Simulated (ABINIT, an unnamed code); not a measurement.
# KRb2ScF6 (Fm-3m): one GW calculation in two programs, part 2 of 2

Aim: repeat a many-body step on KRb2ScF6 (Fm-3m) in a second program.

ABINIT 10.8.3 and the unnamed code; LDA and many-body steps on it, plane waves. Known limits of the many-body steps: not at the basis limit; no spin-orbit coupling; coarse k mesh.

So far. Step 3 (Screening, 2×2×2 mesh, 193 bands, screening to 141.5 eV): Local fields lower ε∞ by 10 %. On a Γ-centred mesh this coarse the value itself is usually too large, while a short band sum pulls it down. Step 4 (ABINIT, norm-conserving, Godby-Needs plasmon pole): The gap on the mesh goes from 6.25 eV to 9.83 eV, a correction of +3.58 eV.

## 6. ABINIT, norm-conserving, contour deformation

This step: G0W0 on LDA, plane waves, norm-conserving pseudopotentials.

Contents of run.abi:

```
acell 3*1.0 Angstrom
rprim 
  0.000000000000 4.509500000000 4.509500000000
  4.509500000000 0.000000000000 4.509500000000
  4.509500000000 4.509500000000 0.000000000000
ntypat 4
znucl 19 37 21 9
natom 10
typat 1 2 2 3 4 4 4 4 4 4
xred 
  0.500000000000 0.500000000000 0.500000000000
  0.250000000000 0.250000000000 0.250000000000
  0.750000000000 0.750000000000 0.750000000000
  0.000000000000 -0.000000000000 0.000000000000
  0.780000000000 0.220000000000 0.220000000000
  0.220000000000 0.780000000000 0.220000000000
  0.220000000000 0.780000000000 0.780000000000
  0.780000000000 0.220000000000 0.780000000000
  0.220000000000 0.220000000000 0.780000000000
  0.780000000000 0.780000000000 0.220000000000
pp_dirpath "pseudos"
pseudos "K.upf, Rb.upf, Sc.upf, F.upf"
ecut 36
ngkpt 2 2 2
nshiftk 1
shiftk 0 0 0
kptopt 1
chksymbreak 0
istwfk *1
occopt 1
irdwfk 1
optdriver 4
nband 193
gwcalctyp 2
ecutsigx 36
symsigma 1
nkptgw 1
kptgw 
  0.0000000000 0.0000000000 0.0000000000
bdgw 
  38 44
ecuteps 5.2
irdscr 1
gwmem 01
indata_prefix "in"
outdata_prefix "out"
tmpdata_prefix "tmp"
```

Command:

```console
$ OMP_NUM_THREADS=1 mpirun -n 8 abinit run.abi > log
```

Numbers of over 12 decimals in the logs are rounded to 6 here.

What it wrote:

```text
.Version 10.8.3 of ABINIT. v10.8.2 released Aug 2026.

 Symmetries : space group Fm -3 m (#225); Bravais cF (face-center cubic)
[... echo of the input left out ...]
== DATASET  1 ==================================================================
-   mpi_nproc: 8, omp_nthreads: 1 (-1 if OMP is not activated)

--- !DatasetInfo
iteration_state: {dtset: 1, }
dimensions: {natom: 10, nkpt: 3, mband: 193, nsppol: 1, nspinor: 1, nspden: 1, mpw: 12776, }
cutoff_energies: {ecut:  36.0, pawecutdg:  -1.0, }
electrons: {nelect:   8.00000000E+01, charge:   0.00000000E+00, occopt:   1.00000000E+00, tsmear:   1.00000000E-02, }

 SIGMA: Calculation of the GW corrections

 Based on a program developped by R.W. Godby, V. Olevano, G. Onida, and L. Reining.
 Incorporated in ABINIT by V. Olevano, G.-M. Rignanese, and M. Torrent.
.Using double precision arithmetic ; gwpc =  8

[... cell and pseudopotentials left out ...]
--------------------------------------------------------------------------------

 ==== K-mesh for the wavefunctions ====
 Number of points in the irreducible wedge :     3
[... list of points left out ...]
 Together with 48 symmetry operations and time-reversal symmetry
 yields     8 points in the full Brillouin Zone.

 ==== Q-mesh for screening function ====
 Number of points in the irreducible wedge :     3
[... list of points left out ...]
 Together with 48 symmetry operations and time-reversal symmetry
 yields     8 points in the full Brillouin Zone.

 vcoul_init : cutoff-mode = AUXILIARY_FUNCTION
 q-points for optical limit:   1
     1)      0.000010    0.000020    0.000030
 setmesh: FFT mesh size selected  =    72x   72x   72
          total number of points  =       373248

 Number of electrons calculated from density =   80.0000; Expected =   80.0000
[...]
number of symmetry operations                      48
 number of k-points in BZ                            8
 number of q-points in BZ                            8
 number of frequencies for dSigma/dE                 9
 frequency step for dSigma/dE [eV]                0.25
 number of omega for Sigma on real axis              0
 max omega for Sigma on real axis  [eV]           0.00
 zcut for avoiding poles [eV]                     0.10

 EPSILON^-1 parameters (SCR file):
 dimension of the eps^-1 matrix on file            725
 dimension of the eps^-1 matrix used               725
 number of plane-waves for wavefunctions         12675
 number of bands                                   193
 number of q-points in IBZ                           3
 number of frequencies                              24
 number of real frequencies                         16
 number of imag frequencies                          8

 matrix elements of self-energy operator (all in [eV])

 Perturbative Calculation

--- !SelfEnergy_ee
iteration_state: {dtset: 1, }
kpoint     : [   0.000,    0.000,    0.000, ]
spin       : 1
KS_gap     :    6.248
QP_gap     :    9.792
Delta_QP_KS:    3.544
data: !SigmaeeData |
     Band     E0 <VxcDFT>   SigX SigC(E0)      Z dSigC/dE  Sig(E)    E-E0       E
       38  -1.466 -22.167 -29.504   5.226   0.780  -0.282 -23.813  -1.646  -3.112
       38   0.000   0.000   0.000   0.000   0.000   0.000   0.000   0.000   0.000
       39  -1.466 -22.167 -29.504   5.226   0.780  -0.282 -23.813  -1.646  -3.112
[...]
44   6.042 -17.944  -9.843  -3.620   0.816  -0.226 -14.288   3.655   9.698
       44   0.000   0.000   0.000  -0.000   0.000   0.000  -0.000  -0.000  -0.000

== END DATASET(S) ==============================================================
================================================================================

 -outvars: echo values of variables after computation  --------
           etotal      0.0000000000E+00
            nband         193
             nkpt           3
          spgroup         225
 [... the other variables as echoed above ...]

 Calculation completed.
```

Hardware: 8 MPI ranks of Intel Xeon 6975P-C (Granite Rapids), shared host.

This step gave:

| Quantity | Value |
| --- | --- |
| G0W0 gap on the points computed | 9.792 eV |
| starting gap on the mesh | 6.248 eV |
| k of the valence top | 0, 0, 0 |
| k of the conduction bottom | 0, 0, 0 |
| Z at the valence top | 0.78 |
| Z at the conduction bottom | 0.89 |
| least direct G0W0 gap on the computed points | 9.792 eV |

Against G0W0 in ABINIT (2×2×2 mesh, 193 bands, screening to 141.5 eV, Godby-Needs plasmon pole), the gap moves by −0.035 eV.

## 7. The unnamed code, norm-conserving, Godby-Needs plasmon pole

This step: unnamed code; G0W0 on LDA, plane waves, norm-conserving pseudopotentials.

G0W0 replaces the xc potential by the self-energy, built once from these orbitals. Only a window of levels is corrected, while the sums run over the empty bands that the input names.

Contents of input.yaml:

```yaml
crystal:
  lattice:
    - [0.0, 4.5095, 4.5095]
    - [4.5095, 0.0, 4.5095]
    - [4.5095, 4.5095, 0.0]
  atoms:
    - { symbol: K, position: [0.5, 0.5, 0.5] }
    - { symbol: Rb, position: [0.25, 0.25, 0.25] }
    - { symbol: Rb, position: [0.75, 0.75, 0.75] }
    - { symbol: Sc, position: [0.0, 0.0, 0.0] }
    - { symbol: F, position: [0.78, 0.22, 0.22] }
    - { symbol: F, position: [0.22, 0.78, 0.22] }
    - { symbol: F, position: [0.22, 0.78, 0.78] }
    - { symbol: F, position: [0.78, 0.22, 0.78] }
    - { symbol: F, position: [0.22, 0.22, 0.78] }
    - { symbol: F, position: [0.78, 0.78, 0.22] }
kpoints:
  mp_grid: { grid: [2, 2, 2] }
hamiltonian:
  xc: lda
  pseudopotentials: { kind: nc, accuracy: standard }
scf:
  occupations: { method: fixed }
gw:
  n_empty_bands: 153
  ecut_chi: 141.5
  qp_bands: [v2, c2]
  qp_kpoints: [[0.0, 0.0, 0.0]]
  screening: { model: godby_needs }
  pair_densities: pseudo
  plasmon_pole_fit_frequency: 24.5242
basis:
  ecutwfc: 979.61
```

Command:

```console
$ dft run input.yaml --threads 8 --pin off --max-ram 14745MiB --backend cpu --events-out ev --progress --plain --runs-dir out
```

What it wrote:

```text
Warning: basis.ecutwfc = 979.61 eV is below the records' recommended 1142.878222 eV, and the density's cutoff is lower with it unless basis.ecutrho_ratio is high enough to keep the records' density cutoff: compare with a run at a higher cutoff
Engine: dft, x86_64-unknown-linux-gnu
Pseudopotentials: kind: nc
Pseudopotential: K, nc, valence charge 9, recommended cutoff 979.609905 eV (normal), K.nc.paw (PseudoDojo's, or run here from an input of PseudoDojo's; its table is named by hamiltonian.pseudopotentials.accuracy)
Pseudopotential: Rb, nc, valence charge 9, recommended cutoff 571.439111 eV (normal), Rb.nc.paw (PseudoDojo's, or run here from an input of PseudoDojo's; its table is named by hamiltonian.pseudopotentials.accuracy)
Pseudopotential: Sc, nc, valence charge 11, recommended cutoff 1061.244064 eV (normal), Sc.nc.paw (PseudoDojo's, or run here from an input of PseudoDojo's; its table is named by hamiltonian.pseudopotentials.accuracy)
Pseudopotential: F, nc, valence charge 7, recommended cutoff 1142.878222 eV (normal), F.nc.paw (PseudoDojo's, or run here from an input of PseudoDojo's; its table is named by hamiltonian.pseudopotentials.accuracy)
Functional definition: SPW92
  exchange = slater_x
  correlation = pw_c
Crystal: 10 atoms, lattice volume = 183.407 Å³
Basis set: ecut = 979.61 eV, 12675 PW (Γ)
Bands: 50, of which v1, the nominal top of the filled ones, is band 40 counted from 1 (39 counted from 0)
Symmetry: 48 space group operations
Space group: Fm-3m (ITA 225), of the structure as read, at distance tolerance 5.7e-5 Å
k-points: 3 of 8
Non-local potential: K, projectors of the file, l = 0: 2, l = 1: 2, l = 2: 2
Non-local potential: Rb, projectors of the file, l = 0: 2, l = 1: 2, l = 2: 2
Non-local potential: Sc, projectors of the file, l = 0: 2, l = 1: 2, l = 2: 2
Non-local potential: F, projectors of the file, l = 0: 2, l = 1: 2, l = 2: 1
Initial density: superposition of atomic densities (chi_scale 0.1, normalization cell, long waves kept (reshape's long-wave potential 0.03 eV rms))
Initial wavefunctions: pseudopotential atomic-orbital guess
Functional: x = slater, c = lda
SCF iter   1: F=—  HF=-7647.722164 eV  |F-HF|=—  |Δ(HF+E_count)|=         —  Δρ=1.48e-1  dr2=3.54e1  ethr=3.10e-3  ⟨swp⟩=6.0  Hψ=697  notcnv=0  defer=21
preconditioner: auto → Resta (q_TF=auto, 2.376 Å⁻¹)  ε∞=3.7  [insulator: Δε(μ)=3.469 eV  Ē_g=13.451 eV  n_scr=50 (ndim 8)  ℏωp=22.3 eV  f_vac=0.000  ε∞_Penn≈3.7]
SCF iter   2: F=—  HF=-7639.025279 eV  |F-HF|=—  |Δ(HF+E_count)|=    8.70e0  Δρ=5.15e-2  dr2=4.11e0  ethr=3.10e-3  ⟨swp⟩=5.0  Hψ=450  notcnv=0  defer=17
SCF iter   3: F=—  HF=-7637.835739 eV  |F-HF|=—  |Δ(HF+E_count)|=    1.19e0  Δρ=1.60e-2  dr2=9.98e-1  ethr=3.10e-3  ⟨swp⟩=4.0  Hψ=253  notcnv=0  defer=20
SCF iter   4: F=—  HF=-7637.396540 eV  |F-HF|=—  |Δ(HF+E_count)|=   4.39e-1  Δρ=6.01e-3  dr2=7.79e-2  ethr=1.25e-3  ⟨swp⟩=3.7  Hψ=297  notcnv=0  defer=19
SCF iter   5: F=—  HF=-7637.374817 eV  |F-HF|=—  |Δ(HF+E_count)|=   2.17e-2  Δρ=1.46e-3  dr2=4.37e-3  ethr=9.74e-5  ⟨swp⟩=4.0  Hψ=319  notcnv=0  defer=21
SCF iter   6: F=—  HF=-7637.374846 eV  |F-HF|=—  |Δ(HF+E_count)|=   2.92e-5  Δρ=4.14e-4  dr2=2.52e-4  ethr=5.46e-6  ⟨swp⟩=3.0  Hψ=230  notcnv=0  defer=22
SCF iter   7: F=—  HF=-7637.374869 eV  |F-HF|=—  |Δ(HF+E_count)|=   2.28e-5  Δρ=7.98e-5  dr2=1.46e-5  ethr=3.14e-7  ⟨swp⟩=2.3  Hψ=222  notcnv=0  defer=21
SCF iter   8: F=—  HF=-7637.374870 eV  |F-HF|=—  |Δ(HF+E_count)|=   7.77e-7  Δρ=2.01e-5  dr2=6.77e-7  ethr=1.82e-8  ⟨swp⟩=3.0  Hψ=238  notcnv=0  defer=20
SCF iter   9: F=-7637.374870 eV  HF=-7637.374870 eV  |F-HF|=5.30e-8  |Δ(HF+E_count)|=   2.32e-8  Δρ=5.83e-6  dr2=9.09e-8  ethr=1.25e-10  ⟨swp⟩=15.3  Hψ=853  notcnv=0
SCF 1 converged in 9 iterations: F = -7637.374870 eV  dr2 = 9.09e-8
NSCF: frozen V_eff on 3 k-points
G₀W₀ screening: q 1/3
[... further progress lines ...]
NSCF: frozen V_eff on 1 k-points
NSCF: frozen V_eff on 1 k-points
SCF converged after 9 iterations
Free energy (F): -7637.374870 eV
Harris-Foulkes:  -7637.374870 eV  (|F-HF|=5.30e-8)
Internal energy: -7637.374870 eV  (E = F + TS)
E sigma→0 (E₀):  -7637.374870 eV
Fermi energy:    1.183790 eV
--- Per-component energies (eV) ---
  E_band       = -668.251648
  E_kinetic    = 3787.768476
  E_local      = -7220.842356  (includes V_loc(G=0)·N_el)
  E_nonlocal   = -325.876552
  E_hartree    = 2383.197266
  E_xc         = -1656.133065
  E_vxc        = -1675.690013  (∫ρ·V_xc dr)
  E_ewald      = -4605.488640
  E_smearing   = -0.000000  (= −TS)
  E_closure    = 0.000000  (closes the sum)
  Σ components = -7637.374870   (vs F -7637.374870, Δ=0.00e0)
--- Band table (eV) ---
  k-point 0: bands = [... 36 lower, 0.9724, 1.1838, 1.1838, 1.1838, 7.4301, 8.6910, 8.6910, 8.6910, ... 6 higher]
  k-point 1: bands = [... 36 lower, 0.8041, 1.0691, 1.0691, 1.0984, 8.8129, 8.8129, 8.8150, 9.3678, ... 6 higher]
  k-point 2: bands = [... 36 lower, 0.9218, 0.9325, 0.9325, 1.1738, 8.7308, 8.8827, 8.8827, 9.3661, ... 6 higher]
--- G₀W₀: ω_p = 24.5242 eV, 8 q-points, 153 empty bands' worth ---
  eigenvalues of the whole cell's RPA ε∞ on this k-mesh (on a slab, of 1 + 4πα/V) = 2.0808, 2.0808, 2.0808; static W/v taken at q = 0 is 0.480584
  GN-PPA: 970608/3922217 pairs with Re ω̃² < 0 across q-mesh
  bands read: the sum over 193 bands ends inside a degenerate multiplet in 2 slots, whose members it reads at an even weight; the widest, k=0: bands 193 to 195 (counted from 1) at 1/3 each
  `?` marks the rows in doubt; gw_qp.tsv's column doubts and the gw_qp event give each row's grounds
    ik  band        ε_KS         Σx   Σc(E_QP)       V_xc       Z   E_QP_lin       E_QP  E_QP is
     0    39      1.1838   -30.1023     5.9351   -22.1660  0.7962    -0.8412    -0.8174  root
     0    40      1.1838   -30.1023     5.9351   -22.1660  0.7962    -0.8412    -0.8174  root
     0    41      7.4301    -4.0690    -2.9836    -8.7922  0.8918     9.1807     9.1697  root
     0    42      8.6910    -9.8457    -4.6390   -17.9432  0.8313    12.2796    12.1496  root ?
```

Wall time 4.9 s (8 threads); peak memory 1.4 GiB.

This step gave:

```yaml
g0w0_gap_on_the_points_computed: 9.987 eV
starting_gap_on_the_mesh: 6.246 eV
z_at_the_valence_top: 0.7962
z_at_the_conduction_bottom: 0.8918
k_of_the_valence_top: 0, 0, 0
k_of_the_conduction_bottom: 0, 0, 0
gap_by_the_linearised_equation: 10.02 eV
```

Against G0W0 in ABINIT (2×2×2 mesh, 193 bands, screening to 141.5 eV, Godby-Needs plasmon pole), the gap moves by +0.160 eV.

## 8. The unnamed code, PAW, contour deformation

This step: G0W0 on LDA, plane waves, PAW.

Edit input.yaml of step 7 so:

```diff
@@ -20,3 +20,2 @@
   xc: lda
-  pseudopotentials: { kind: nc, accuracy: standard }
 scf:
@@ -28,6 +27,2 @@
   qp_kpoints: [[0.0, 0.0, 0.0]]
-  screening: { model: godby_needs }
-  pair_densities: pseudo
-  plasmon_pole_fit_frequency: 24.5242
-basis:
-  ecutwfc: 979.61
+  screening: { model: contour_deformation }
```

What it wrote:

```text
[...]
Crystal: 10 atoms, lattice volume = 183.407 Å³
Basis set: ecut = 420 eV, 3647 PW (Γ)
Bands: 50, of which v1, the nominal top of the filled ones, is band 40 counted from 1 (39 counted from 0)
Symmetry: 48 space group operations
[...]
k-points: 3 of 8
[...]
SCF iter   1: F=—  HF=-14705.887482 eV  |F-HF|=—  |Δ(HF+E_count)|=         —  Δρ=1.62e-2  dr2=3.54e-1  ethr=1.77e-3  ⟨swp⟩=4.7  Hψ=552  notcnv=0  defer=21
[...]
SCF iter   7: F=-14705.791116 eV  HF=-14705.791116 eV  |F-HF|=3.87e-9  |Δ(HF+E_count)|=   8.22e-8  Δρ=1.61e-6  dr2=5.13e-9  ethr=1.25e-10  ⟨swp⟩=9.3  Hψ=529  notcnv=0
SCF 1 converged in 7 iterations: F = -14705.791116 eV  dr2 = 5.13e-9
[...]
NSCF: frozen V_eff on 3 k-points
G₀W₀ screening: q 1/3
[... further progress lines ...]
[...]
SCF converged after 7 iterations
Free energy (F): -14705.791116 eV
[...]
Internal energy: -14705.791116 eV  (E = F + TS)
E sigma→0 (E₀):  -14705.791116 eV
Fermi energy:    1.130574 eV
[...]
--- Band table (eV) ---
  k-point 0: bands = [... 36 lower, 0.9266, 1.1306, 1.1306, 1.1306, 7.3610, 8.6167, 8.6167, 8.6167, ... 6 higher]
  k-point 1: bands = [... 36 lower, 0.7560, 1.0157, 1.0157, 1.0449, 8.7396, 8.7396, 8.7408, 9.3013, ... 6 higher]
  k-point 2: bands = [... 36 lower, 0.8769, 0.8783, 0.8783, 1.1210, 8.6555, 8.8101, 8.8101, 9.2999, ... 6 higher]
--- G₀W₀: contour deformation, 5 samples at zero and on the imaginary axis and 1 off it, 8 q-points, 153 empty bands' worth ---
[...]
0    39      1.1306   -31.3343     6.0142   -23.6880  0.7746    -0.5355    -0.5015  root
     0    40      1.1306   -31.3343     6.0142   -23.6880  0.7746    -0.5355    -0.5015  root
     0    41      7.3610    -5.0775    -2.9986    -9.9133  0.8846     9.2179     9.1982  root
     0    42      8.6167   -10.8854    -4.9870   -19.5016  0.8148    12.4161    12.2459  root ?
```

Run time: 3 s. Hardware: 8 threads; peak memory 0.76 GiB.

Numbers from this step:

| Property | Result |
| --- | --- |
| G0W0 gap on the points computed | 9.700 eV |
| starting gap on the mesh | 6.230 eV |
| Z at the valence top | 0.7746 |
| Z at the conduction bottom | 0.8846 |
| k of the valence top | 0, 0, 0 |
| k of the conduction bottom | 0, 0, 0 |
| gap by the linearised equation | 9.753 eV |

Against G0W0 in ABINIT (2×2×2 mesh, 193 bands, screening to 141.5 eV, contour deformation), the gap moves by −0.092 eV.

## 9. The unnamed code, norm-conserving, contour deformation

This step: G0W0 on LDA, plane waves, norm-conserving pseudopotentials.

Edit input.yaml of step 8 so:

```diff
@@ -20,2 +20,3 @@
   xc: lda
+  pseudopotentials: { kind: nc, accuracy: standard }
 scf:
@@ -28 +29,4 @@
   screening: { model: contour_deformation }
+  pair_densities: pseudo
+basis:
+  ecutwfc: 979.61
```

What it wrote:

```text
[...]
Crystal: 10 atoms, lattice volume = 183.407 Å³
Basis set: ecut = 979.61 eV, 12675 PW (Γ)
Bands: 50, of which v1, the nominal top of the filled ones, is band 40 counted from 1 (39 counted from 0)
Symmetry: 48 space group operations
[...]
k-points: 3 of 8
[...]
k-point 2: bands = [... 36 lower, 0.9218, 0.9325, 0.9325, 1.1738, 8.7308, 8.8827, 8.8827, 9.3661, ... 6 higher]
[...]
0    39      1.1838   -30.1023     5.9913   -22.1660  0.7779    -0.8108    -0.7612  root
     0    40      1.1838   -30.1023     5.9913   -22.1660  0.7779    -0.8108    -0.7612  root
     0    41      7.4301    -4.0690    -2.9924    -8.7922  0.8847     9.1782     9.1609  root
     0    42      8.6910    -9.8457    -4.7031   -17.9432  0.8167    12.2288    12.0855  root ?
[key lines of the parts left out:]
SCF converged after 9 iterations
Free energy (F): -7637.374870 eV
Fermi energy:    1.183790 eV
```

Elapsed: 4.7 s, on 8 threads; peak memory 1.4 GiB.

Numbers from this step:

* G0W0 gap on the points computed: 9.922 eV
* starting gap on the mesh: 6.246 eV
* k of the valence top: 0, 0, 0
* k of the conduction bottom: 0, 0, 0
* gap by the linearised equation: 9.989 eV

Against G0W0 in ABINIT (2×2×2 mesh, 193 bands, screening to 141.5 eV, contour deformation), the gap moves by +0.130 eV.

## 10. The runs together

Times are wall times on the hardware named with each run, good to a factor of about two.

```
                                              run   mesh  bands  screening cutoff (eV)  DFT gap (eV)  gap on the mesh (eV)  direct (eV)  ε∞ used     time
ABINIT, norm-conserving, Godby-Needs plasmon pole  2×2×2    193                  141.5         6.248                 9.827        9.827     2.08        -
     ABINIT, norm-conserving, contour deformation  2×2×2    193                  141.5         6.248                 9.792        9.792     2.08        -
unnamed code, norm-conserving, Godby-Needs plasmon pole  2×2×2    193                  141.5         6.246                 9.987            -     2.08    4.9 s
                unnamed, PAW, contour deformation  2×2×2    193                  141.5         6.230                 9.700            -     2.09      3 s
    unnamed, norm-conserving, contour deformation  2×2×2    193                  141.5         6.246                 9.922            -     2.08    4.7 s
```

## 11. Outcome

```
ABINIT, norm-conserving, Godby-Needs plasmon pole : 9.827 eV
ABINIT, norm-conserving, contour deformation      : 9.792 eV
unnamed code, norm-conserving, Godby-Needs plasmon pole : 9.987 eV
unnamed code, PAW, contour deformation                  : 9.700 eV
unnamed code, norm-conserving, contour deformation      : 9.922 eV
known limits                                      : not at the basis limit; no spin-orbit coupling; coarse k mesh
```

What this shows: unnamed code, norm-conserving, Godby-Needs plasmon pole lies +0.160 eV from ABINIT, norm-conserving, Godby-Needs plasmon pole; the starts differ by −0.002 eV and the shifts by +0.162 eV. The unnamed code solves the quasiparticle equation for its root while ABINIT linearises it; linearised, the unnamed code gives 10.022 eV, +0.195 eV from ABINIT. The unnamed code, PAW, contour deformation lies −0.092 eV from ABINIT, norm-conserving, contour deformation; the starts differ by −0.018 eV and the shifts by −0.074 eV. The unnamed code solves the quasiparticle equation for its root while ABINIT linearises it; linearised, the unnamed code gives 9.753 eV, −0.039 eV from ABINIT. The unnamed code, norm-conserving, contour deformation lies +0.130 eV from ABINIT, norm-conserving, contour deformation; the starts differ by −0.002 eV and the shifts by +0.132 eV. The unnamed code solves the quasiparticle equation for its root while ABINIT linearises it; linearised, the unnamed code gives 9.989 eV, +0.197 eV from ABINIT. Rows with PAW differ in potentials and in the treatment of core-valence exchange; only pairs with norm-conserving files and the same frequency model test the programs themselves. The unnamed code builds its density on the GW mesh itself and its time holds the whole chain; ABINIT read a density from a denser mesh. Bands and cutoff are finite, so the gap is not at the basis limit. The miss can reach some tenths of an eV and take either sign; the mesh is an error of its own. In the G0W0 runs levels were corrected at 1 k point alone, so a gap called «on the mesh» is the least over those, and an edge elsewhere would be missed. The 2×2×2 mesh is coarse for this cell (its supercell is 13 Å along the shortest edge). The RPA ε∞ on it, from the LDA start, is 2.08; such meshes misread the long-range screening, most where the gap is narrow. The many-body steps are scalar-relativistic: spin-orbit coupling is not in them.

[Paths, hosts, dates, memory and timing lines, banners, echoed tables and standing remarks are left out of the program output.]

[Logs are printed without paths, hosts, clocks, repeated set-up lines and the standing remarks that a program may print on its own settings, such as how far it seeks lower states.]

[Runs of the session that timed out or met a known fault of the program may be left out.]

[Hosts, paths, dates, database ids (printed as entryN), source tags and the programs' standing remarks are cut or masked in the printed files.]

[G0W0 gaps are taken among the corrected bands and points alone; a level outside them can change the order at an edge.]

[Where the unnamed code stands beside ABINIT at settings called matched, ABINIT's density can come from a denser mesh and the files from another edition; pairs whose starting gaps differed by over 0.03 eV were left out, so agreement reads better than it is.]
